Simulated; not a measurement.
# The substitutional impurity vanadium_Al in AlN (P6_3mc) at charge 0, part 2 of 2

Wanted: the geometry of vanadium_Al at charge 0 in AlN (P6_3mc), and the states that it brings. We take a cell of 96 host atoms with 1 Al taken out and 1 V put in.

Plane-wave PAW DFT, PBE; relaxation and single points of a defect supercell.

So far: Set-up; Relaxing the atoms, PBE.

### 2. Relaxing the atoms, PBE (continued)

Level of this step: plane-wave PAW DFT, PBE; relaxation of all atoms of a defect supercell.

Relaxation path:

```tsv
step	energy less that of the first step (eV)	largest force component (eV/Å)
1	0.0000	1.6149
2	-1.7784	1.0319
3	-2.5346	0.3551
4	-2.5440	0.0936
5	-2.5447	0.0043
6	-2.5447	0.0044
```

The atoms that moved most (Å, from the sites as typed, ahead of the random displacement, the mean shift of all atoms taken out):

```tsv
atom	dx	dy	dz	length
V77	0.000	0.000	-0.081	0.081
N84	0.000	0.075	-0.016	0.077
N83	0.065	-0.038	-0.016	0.077
N82	-0.065	-0.038	-0.017	0.077
Al76	-0.024	0.000	0.008	0.026
Al54	-0.012	0.021	0.008	0.026
Al78	0.024	0.000	0.008	0.026
Al52	0.012	-0.021	0.008	0.026
```

The largest force component ends at 0.0044 eV/Å, within the tolerance of 0.01 eV/Å. The energy fell by 2.54 eV, counted from the randomly displaced start.

Neighbours of V77 at the end:

```tsv
atom	distance (Å)
N84	1.956
N82	1.956
N83	1.956
N92	2.019
N80	2.997
Al75	3.048
Al74	3.049
Al73	3.049
```

### 3. Levels and charges at this geometry

This run also reports how far each state near the gap is spread.

The input, q0_M0.point/input.yaml:

```yaml
crystal:
  checkpoint: "../q0_M0.relax_smeared.run"
  host: checkpoint
basis:
  ecutwfc: 420
  xc_grid: 2
hamiltonian:
  xc: pbe
kpoints:
  mp_grid: { grid: [1, 1, 1] }
magnetization:
  spin_polarized: true
  initial_magnetization: 0
  spin_locking: { lock_magnetization: hard }
scf:
  occupations: { method: fermi_dirac, width: 0.01 }
  max_iter: 100
output:
  forces: true
  eigenvalues: true
  charged_corrections:
    epsilon: [4.48, 4.48, 4.7]
    static_epsilon: [8.29, 8.29, 9.84]
    defect_position: [0.666667, 0.666667, 0.500109]
  eigenstates: { localisation: true }
  populations: true
  band_densities: [{ bands: [v1, v1] }, { bands: [c1, c1] }]
  write_density: true
  write_potential: true
  volumetric_format: npy
  elf: true
checkpoint:
  read: "../q0_M0.relax_smeared.run"
  write: "../q0_M0.point.run"
  compress: false
  write_wavefunctions: false
  write_every: 100000
```

Started as:

```console
> dft run input.yaml --threads 4 --pin off --max-ram 9420MiB --backend cpu --events-out ev --progress --plain --runs-dir out
```

Numbers of over 12 decimals in the logs are rounded to 6 here.

Log:

```text
[...]
Warning: the atoms were moved onto the symmetric positions of the space group found under crystal.symmetry.tolerance 1.0e-5 (fractional; [...]
Warning: checkpoint.read: the run can stay near the saved state's solution: 83 site(s) moved relative to the saved geometry (max |Δs| = 8.645e-6 fractional); [...]
crystal.checkpoint: the structure is that of <dir>, a `relax` run, at its step 6: its result, under pbe at a charge of 0 e; 96 atoms read, 0 with a starting moment; crystal.structure_sha256 for this input is
[...]
Crystal: 96 atoms, lattice volume = 1021.939 Å³
Basis set: ecut = 420 eV, 20001 PW (Γ), exchange–correlation on 150×150×144 points (8 copies of the dense FFT grid, shifted against one another)
Bands: 293, of which v1, the nominal top of the filled ones, is band 197 counted from 1 (196 counted from 0)
Symmetry: 6 space group operations
[...]
k-points: 1
[...]
SCF iter   1: F=—  HF=-46735.218381 eV  |F-HF|=—  |Δ(HF+E_count)|=         —  Δρ=3.65e-7 (↑3.65e-7 ↓3.65e-7)  dr2=3.71e-8  dr2_m=0.00e0  M=0.000 μB ∫|m|=0.000 μB  β_m=0.30  ethr=1.96e-7  ⟨swp⟩=6.0  Hψ=2300  notcnv=0
eigensolver tolerance schedule: the retry pair's looser diagonalisation over-reported the residual by 20875.21 of it (diagonalisation noise at an unbounded share of the residual, at the tolerance the schedule requests for it); [...]
[...]
SCF iter   2: F=—  HF=-46735.219469 eV  |F-HF|=—  |Δ(HF+E_count)|=   1.09e-3  Δρ=2.55e-7 (↑2.55e-7 ↓2.55e-7)  dr2=3.09e-8  dr2_m=0.00e0  M=0.000 μB ∫|m|=0.000 μB  β_m=0.65  ethr=9.41e-12  ⟨swp⟩=12.0  Hψ=1730  notcnv=0
SCF iter   3: F=-46735.219469 eV  HF=-46735.219469 eV  |F-HF|=3.25e-9  |Δ(HF+E_count)|=   7.42e-9  Δρ=2.25e-7 (↑2.25e-7 ↓2.25e-7)  dr2=4.11e-9  dr2_m=0.00e0  M=0.000 μB ∫|m|=0.000 μB  ethr=7.85e-12  ⟨swp⟩=5.0  Hψ=1176  notcnv=0
SCF 1 converged in 3 iterations: F = -46735.219469 eV  dr2 = 4.11e-9
[...]
iteration 3: the least curvature of the free energy that was read at this close is -25.086 (-25.086 in the run's own bands): the free energy falls along a way that was tried
Following a way down from the converged state, stage 1: an SCF sets out from the point that it leads to. Its free energy F lies at F - F(close) = -5.226e-1 eV
Symmetry: 1 space group operations
[...]
SCF iter   1: F=—  HF=-46735.785853 eV  |F-HF|=—  |Δ(HF+E_count)|=         —  Δρ=9.52e-4 (↑9.52e-4 ↓9.47e-4)  dr2=5.65e-2  dr2_m=2.29e-3  M=0.000 μB ∫|m|=1.142 μB  ethr=2.54e-7  ⟨swp⟩=12.0  Hψ=5353  notcnv=0
[...]
SCF iter  10: F=-46735.780386 eV  HF=-46735.780386 eV  |F-HF|=2.59e-9  |Δ(HF+E_count)|=  2.47e-10  Δρ=2.93e-7 (↑2.93e-7 ↓2.79e-7)  dr2=3.14e-9  dr2_m=1.44e-10  M=0.000 μB ∫|m|=1.131 μB  ethr=3.52e-12  ⟨swp⟩=4.0  Hψ=2527  notcnv=0
SCF 2 converged in 10 iterations: F = -46735.780386 eV  dr2 = 3.14e-9
iteration 3: a way down from this close, along which the free energy falls by 0.5226 eV, led to a lower state, with a moment of 0.00 μB
[...]
The result is that of the SCF that stage 1 started: 0.56 eV lower in free energy than the state whose close was followed first; 3 iterations were spent on what was left
SCF converged after 10 iterations
Stability not told: the SCF's own minimisation came to no verdict on its close; the lowest value that the minimisation read is 5.4e-3 (residual 9.9e-5): no lower mode is shown, and none is ruled out
Magnetization: 0.0000 μB (197.0000 up, 197.0000 down)
Absolute magnetization: 1.3664 μB (∫|ρ↑−ρ↓|, with the PAW one-centre terms)
[...]
Per-site moments (μB) at R_I (Å): [(4.1109060538529e-5, 0.784045), (-4.133501571237255e-5, 0.784045), (-2.4743038718121774e-7, 0.784224), [... 93 left out ...]
Free energy (F): -46735.780386 eV
[...]
Internal energy: -46735.780386 eV  (E = F + TS)
E sigma→0 (E₀):  -46735.780386 eV
Fermi energy:    10.493825 (↑ 10.493869, ↓ 10.493780) eV
[...]
--- Forces (eV/Å), atoms counted from 1 ---
  atom   1  Al    -0.00061223    -0.00124062     0.00012878
  atom   2  Al     0.00061324    -0.00124782     0.00013695
  [... 70 atoms left out ...]
  atom  73  Al    -0.01771246    -0.01073804     0.01921681
  [... 3 atoms left out ...]
  atom  77  V     -0.00000434    -0.01588691     0.00316868
  [... 2 atoms left out ...]
  atom  80  N      0.00000473    -0.00071385     0.00106771
  [... 1 atom left out ...]
  atom  82  N     -0.09966167    -0.07103724    -0.05465357
  atom  83  N      0.09974410    -0.07070509    -0.05520476
  atom  84  N      0.00032545     0.13573694    -0.03330497
  atom  85  Al     0.01256966     0.00890322    -0.00174022
  atom  86  Al    -0.01258971     0.00883134    -0.00186337
  atom  87  Al    -0.00007383    -0.01559958     0.00077739
  [... 4 atoms left out ...]
  atom  92  N     -0.00037525     0.02142927     0.14802373
  [... 4 atoms left out ...]
  max |Σ_I F_I| component: 9.30e-4 eV/Å
--- Band table (eV) ---
[...]
--- Löwdin populations: 96 sites ---
  site symbol       q [e]    m [muB]
     0     Al      1.9074     0.0002
     1     Al      1.9074    -0.0002
  [... 70 atoms left out ...]
    72     Al      1.9267    -0.0055
  [... 3 atoms left out ...]
    76      V     11.8914     0.0000
  [... 2 atoms left out ...]
    79      N      6.0241    -0.0000
  [... 1 atom left out ...]
    81      N      5.9643    -0.0108
    82      N      5.9643     0.0109
    83      N      5.9644    -0.0001
    84     Al      1.9255    -0.0015
    85     Al      1.9254     0.0015
    86     Al      1.9255    -0.0000
  [... 4 atoms left out ...]
    91      N      5.9747     0.0000
  [... 4 atoms left out ...]
  spilling = 0.007775 (of n_electrons = 394.000000)
--- Band densities, each state counted as filled ---
  window                                       electrons  max residual (eV)  cut levels
  bands: [v1, v1]                    1.000000 + 1.000000             3.5e-9           0
  bands: [c1, c1]                    1.000000 + 1.000000             8.8e-6           0
```

Wall time 4.7 min (4 threads of Arm Neoverse V1, shared host); peak memory 2 GiB; 18 min of CPU time.

The column dr2 measures how far the density is from self-consistency, as an energy; F and HF (Harris–Foulkes) agree once it is small.

This single point lies 0.56 eV below the end of its relaxation in the same settings: it fell into another electronic state, for which the structure isn't relaxed.

States next to the filling edge at the first k-point, on the run's own zero (eigenstates.tsv). The participation number counts the atoms that a state is spread over, of 96; bands count from 0.

```tsv
spin	band	energy (eV)	occupation	participation	largest share on	share
down	191	6.516	1.00	37.1	N80	0.04
down	192	6.522	1.00	38.7	N55	0.04
down	193	6.806	1.00	56.8	N71	0.03
down	194	6.808	1.00	56.9	N46	0.03
down	195	7.015	1.00	59.4	N19	0.02
down	196	9.965	1.00	1.8	V77	0.74
down	197	11.022	0.00	3.3	V77	0.54
down	198	11.088	0.00	15.2	V77	0.24
down	199	11.102	0.00	6.1	V77	0.40
down	200	11.132	0.00	2.7	V77	0.61
down	201	11.441	0.00	3.5	V77	0.53
up	191	6.516	1.00	37.1	N80	0.04
up	192	6.522	1.00	38.7	N33	0.04
up	193	6.806	1.00	56.8	N46	0.03
up	194	6.808	1.00	56.9	N71	0.03
up	195	7.015	1.00	59.4	N19	0.02
up	196	9.966	1.00	1.8	V77	0.74
up	197	11.022	0.00	3.3	V77	0.54
up	198	11.088	0.00	15.5	V77	0.24
up	199	11.102	0.00	6.0	V77	0.40
up	200	11.131	0.00	2.7	V77	0.61
up	201	11.441	0.00	3.5	V77	0.53
```

Under PBE at the zone centre alone, the highest filled state is spin up, spread over 2 of 96 atoms, and the lowest empty one, 1.06 eV above it, is spin up, spread over 3 of 96 atoms.

Löwdin populations of the atoms near the centre, and their excess over far atoms of the same element, which can also hold differences between inequivalent host sites (the log counts sites from 0):

```tsv
atom	distance from the centre (Å)	electrons	excess
V77	0.08	11.891	-
N92	1.94	5.975	-0.053
N82	1.98	5.964	-0.063
N84	1.98	5.964	-0.063
N83	1.98	5.964	-0.063
N80	3.08	6.024	-0.004
Al85	3.09	1.925	0.016
Al87	3.09	1.926	0.016
```

Spin density in the ac plane at fractional y = 0.667, through the centre, with atoms of Al and N and V within 0.45 Å of it.

Values in e/Å³, 13 rows by 16 columns, each cell a mean:
```
 0.00  0.00  0.00  0.00  0.00  0.00  0.00  0.00  0.00  0.00  0.00  0.00  0.00  0.00  0.00  0.00
 0.00  0.00  0.00  0.00  0.00  0.00  0.00  0.00  0.00  0.00  0.00  0.00  0.00  0.00  0.00  0.00
 0.00  0.00  0.00  0.00  0.00  0.00  0.00  0.00  0.00  0.00  0.00  0.00  0.00  0.00  0.00  0.00
 0.00  0.00  0.00  0.00  0.00  0.00  0.00  0.00  0.00 -0.01 -0.01 -0.01 -0.01  0.00  0.00  0.00
 0.00  0.00  0.00  0.00  0.00  0.00  0.00  0.00  0.00  0.00  0.00  0.00  0.00  0.00  0.00  0.00
 0.00  0.00  0.00  0.00  0.00  0.00  0.00  0.00 -0.01 -0.11 -0.14 -0.07 -0.01  0.00  0.00  0.00
 0.00  0.00  0.00  0.00  0.00  0.00 -0.01 -0.01 -0.01 -0.10 -0.17 -0.29 -0.03  0.00  0.00  0.00
 0.00  0.00  0.00  0.00  0.00  0.00  0.00 -0.01 -0.01 -0.02 -0.04 -0.20 -0.04  0.00  0.00  0.00
 0.00  0.00  0.00  0.00  0.00  0.00  0.00 -0.01 -0.01  0.00  0.00 -0.01 -0.01  0.00  0.00  0.00
 0.00  0.00  0.00  0.00  0.00  0.00  0.00  0.00  0.00  0.00  0.00  0.00  0.00  0.00  0.00  0.00
 0.00  0.00  0.00  0.00  0.00  0.00  0.00  0.00  0.00  0.00  0.00  0.00  0.00  0.00  0.00  0.00
 0.00  0.00  0.00  0.00  0.00  0.00  0.00  0.00  0.00  0.00  0.00  0.00  0.00  0.00  0.00  0.00
 0.00  0.00  0.00  0.00  0.00  0.00  0.00  0.00  0.00  0.00  0.00  0.00  0.00  0.00  0.00  0.00
```
Columns run along a (10.8 Å), rows up along c (10.0 Å). Atoms in or near the plane, at fractional coordinates: Al at (0.00, 0.25), Al at (0.17, 0.50), N at (0.17, 0.19), N at (0.00, 0.44), Al at (0.00, 0.75), Al at (0.17, 0.00), N at (0.17, 0.69), N at (0.00, 0.94), Al at (0.50, 0.25), V at (0.67, 0.49), N at (0.67, 0.19), N at (0.49, 0.44), Al at (0.50, 0.75), Al at (0.67, 0.00) and more.

ELF in the ac plane at fractional y = 0.667, through the centre, with atoms of Al and N and V within 0.45 Å of it. It is the smooth field of the valence electrons, not physical close to the nuclei.

Ten even steps from '_' (0.02) to '@' (0.87), each cell a mean:
```
==%%@@**______....____::##@@**++%%@@**______....____::##@@##
::##@@##..__......____::**%%++--##@@##..__......____::**%%++
@@@@##==..__....______..++%%@@@@@@##==..__....______..++%%@@
@@%%==..________________--**@@@@##==......____________--**@@
::::::--======::..______....::::::::--==++==--..______....::
____++%%%%%%%%##--..____..________**%%%%%%%%##==..__....____
__::%%@@##==%%%%++..__....______::%%@@**==%%%%++..__....____
__==%%@@++::##%%==______....____--%%@@++--##%%==______....__
__::**%%@@@@@@##--________..____::++%%@@@@%%**--________..__
__..::**%%@@%%++..______________..::----==--::..____________
====--::::::::..________::--====--..==++++==..________::--==
%%%%%%--________..____::**%%%%%%##::**%%%%##::______::++%%%%
==%%@@**______....____--##@@**++%%====%%%%%%==______::##@@**
::%%@@##..__......____::##%%==--%%**::==++++::..____::**%%++
@@@@##==..__....______..**%%@@@@@@**..______..______..++%%@@
@@%%==..________________--##@@@@##==..________________--**@@
::..::--======::..______..::::::..::==++++==--..______....::
____**%%%%%%%%##--..__....________**%%%%%%%%##==____....____
__::%%@@##==%%%%++..__....______::@@@@**==%%%%++..__....____
__==%%@@++::##%%==..____....____--%%@@++--##%%==______....__
__::**%%@@%%@@##--________..____::**%%@@@@@@##--________..__
__..::**@@@@%%++..______________..::**%%@@%%==..____________
====--::::::::..________::--======--..::::::..________..--==
%%%%%%--________..____..++%%%%%%%%%%--________..____::++%%%%
```
Columns run along a (10.8 Å), rows up along c (10.0 Å). Atoms in or near the plane, at fractional coordinates: Al at (0.00, 0.25), Al at (0.17, 0.50), N at (0.17, 0.19), N at (0.00, 0.44), Al at (0.00, 0.75), Al at (0.17, 0.00), N at (0.17, 0.69), N at (0.00, 0.94), Al at (0.50, 0.25), V at (0.67, 0.49), N at (0.67, 0.19), N at (0.49, 0.44), Al at (0.50, 0.75), Al at (0.67, 0.00) and more.

Electrostatic potential energy in the ac plane at fractional y = 0.667, through the centre, with atoms of Al and N and V within 0.45 Å of it. With pseudopotentials it is smooth inside the atoms' cores, unlike the true potential.

Values in eV, 13 rows by 16 columns, each cell a mean:
```
-35  -2  -5  -5   7  11  10 -24 -36  -2  -5  -5   7  11  10 -23
 -8   8   6   8  10  11  10  -2  -8   8   6   8  11  11  10  -2
 -4   2   9  10  10  10   6  -5  -4   2   9  10  10  10   5  -5
 -3  -3 -29 -15  10  10   5  -5  -3  -3 -30 -16  10  10   5  -5
  3   6 -19  -8  11  11  10   4   3   6 -17  -7  11  11  10   4
 10   4  -4  -3   7  10  10  10  10   4 -11  -7   7  10  10  10
-16  -3  -1  -4   4  10   9 -10 -13  -7 -18 -19   3  10  10  -8
-28   3  -2   1   9  11  10 -23 -26   3 -10  -6   9  11  10 -17
 -2   6  10  10  10  11   9   0  -2   7   9   9  10  11   8   0
 -1  -1  -5   1  10  10   3  -4  -1  -1  -6   0  10  10   3  -4
 -4   0 -37 -22  10  11   7  -4  -4   0 -36 -21  10  11   8  -3
  9   8  -3   2  10  11  10   9   9   8  -2   2  10  11  10   9
  5   0  -2  -5   5  10  10   7   5   0  -3  -5   5  10  10   7
```
Columns run along a (10.8 Å; values clipped at the 3rd and 97th percentile), rows up along c (10.0 Å). Atoms in or near the plane, at fractional coordinates: Al at (0.00, 0.25), Al at (0.17, 0.50), N at (0.17, 0.19), N at (0.00, 0.44), Al at (0.00, 0.75), Al at (0.17, 0.00), N at (0.17, 0.69), N at (0.00, 0.94), Al at (0.50, 0.25), V at (0.67, 0.49), N at (0.67, 0.19), N at (0.49, 0.44), Al at (0.50, 0.75), Al at (0.67, 0.00) and more.

From the caveats of place-levels on the PBE run of this state at the zone centre alone, each cut to its opening words:

- charge 0: its only k-point is the zone centre, where a defect's energies can be off by tenths of an eV or more
- charge 0: its solution was reached by way of a converged one of higher free energy, in the state of a single point ahead of it or from where its search with frozen cores [...]
- charge 0: flagged: reached outside group
- charge 0: flagged: stability check not made

### 4. Summary of results

| Property | Result |
| --- | --- |
| charge | 0 |
| total moment | 0.00 μB |
| energy over the lowest state of this charge, uncorrected | 0.44 eV |
| energy gained in the first finished relaxation of this state as set up | 2.54 eV, from the randomly displaced start |
| largest displacement from the ideal sites | 0.08 Å |
| neighbours of V77 | N 1.96, N 1.96, N 1.96, N 2.02, N 3.00, Al 3.05, Al 3.05, Al 3.05 Å |
| move of V77 off its site | 0.08 Å |
| highest filled state at the first k-point | spin up, spread over 2 of 96 atoms |
| lowest empty state at the first k-point | 1.06 eV above it, spin up, spread over 3 of 96 atoms |

At charge 0 the cell relaxes by 2.54 eV from its start (a figure that depends in part on that start) in its first finished relaxation; after the last one (PBE) atoms stand up to 0.08 Å from the ideal sites; at the first k-point the highest filled state is spread over 2 of 96 atoms and the lowest empty one lies 1.06 eV above it. place-levels (PBE) holds charge 0 at 2 μB (lowest) and 0 μB (0.44 eV over the lowest). Another run of this charge, with another spin or start, lies 0.44 eV lower under PBE at the zone centre alone, so this is not the ground state. The energy fell by 2.545 eV from the randomly displaced start; against the sites as typed, V77 ends farthest off, by 0.08 Å, once the mean shift is taken out. This single point lies 0.56 eV below the end of its relaxation in the same settings: it fell into another electronic state, for which the structure isn't relaxed. Limits: sampling at the zone centre alone can move energies of charged and open-shell states by tenths of an eV or more in cells of this size; PBE makes the gap too small and tends to spread out bound carriers; force components of up to 0.15 eV/Å remain in a run at the final settings.

[Logs are printed without paths, hosts, clocks, repeated set-up lines and the standing remarks that a program may print on its own settings, such as how far it seeks lower states.]

[Hosts, paths, dates, database ids (printed as entryN), source tags and the programs' standing remarks are cut or masked in the printed files.]

[A defect's name tells the site on which it was built; relaxed atoms can leave that site.]

[For some hosts the program warned that the k-mesh of the response run may be too coarse for force constants and the static dielectric constant; such warnings are not shown here.]
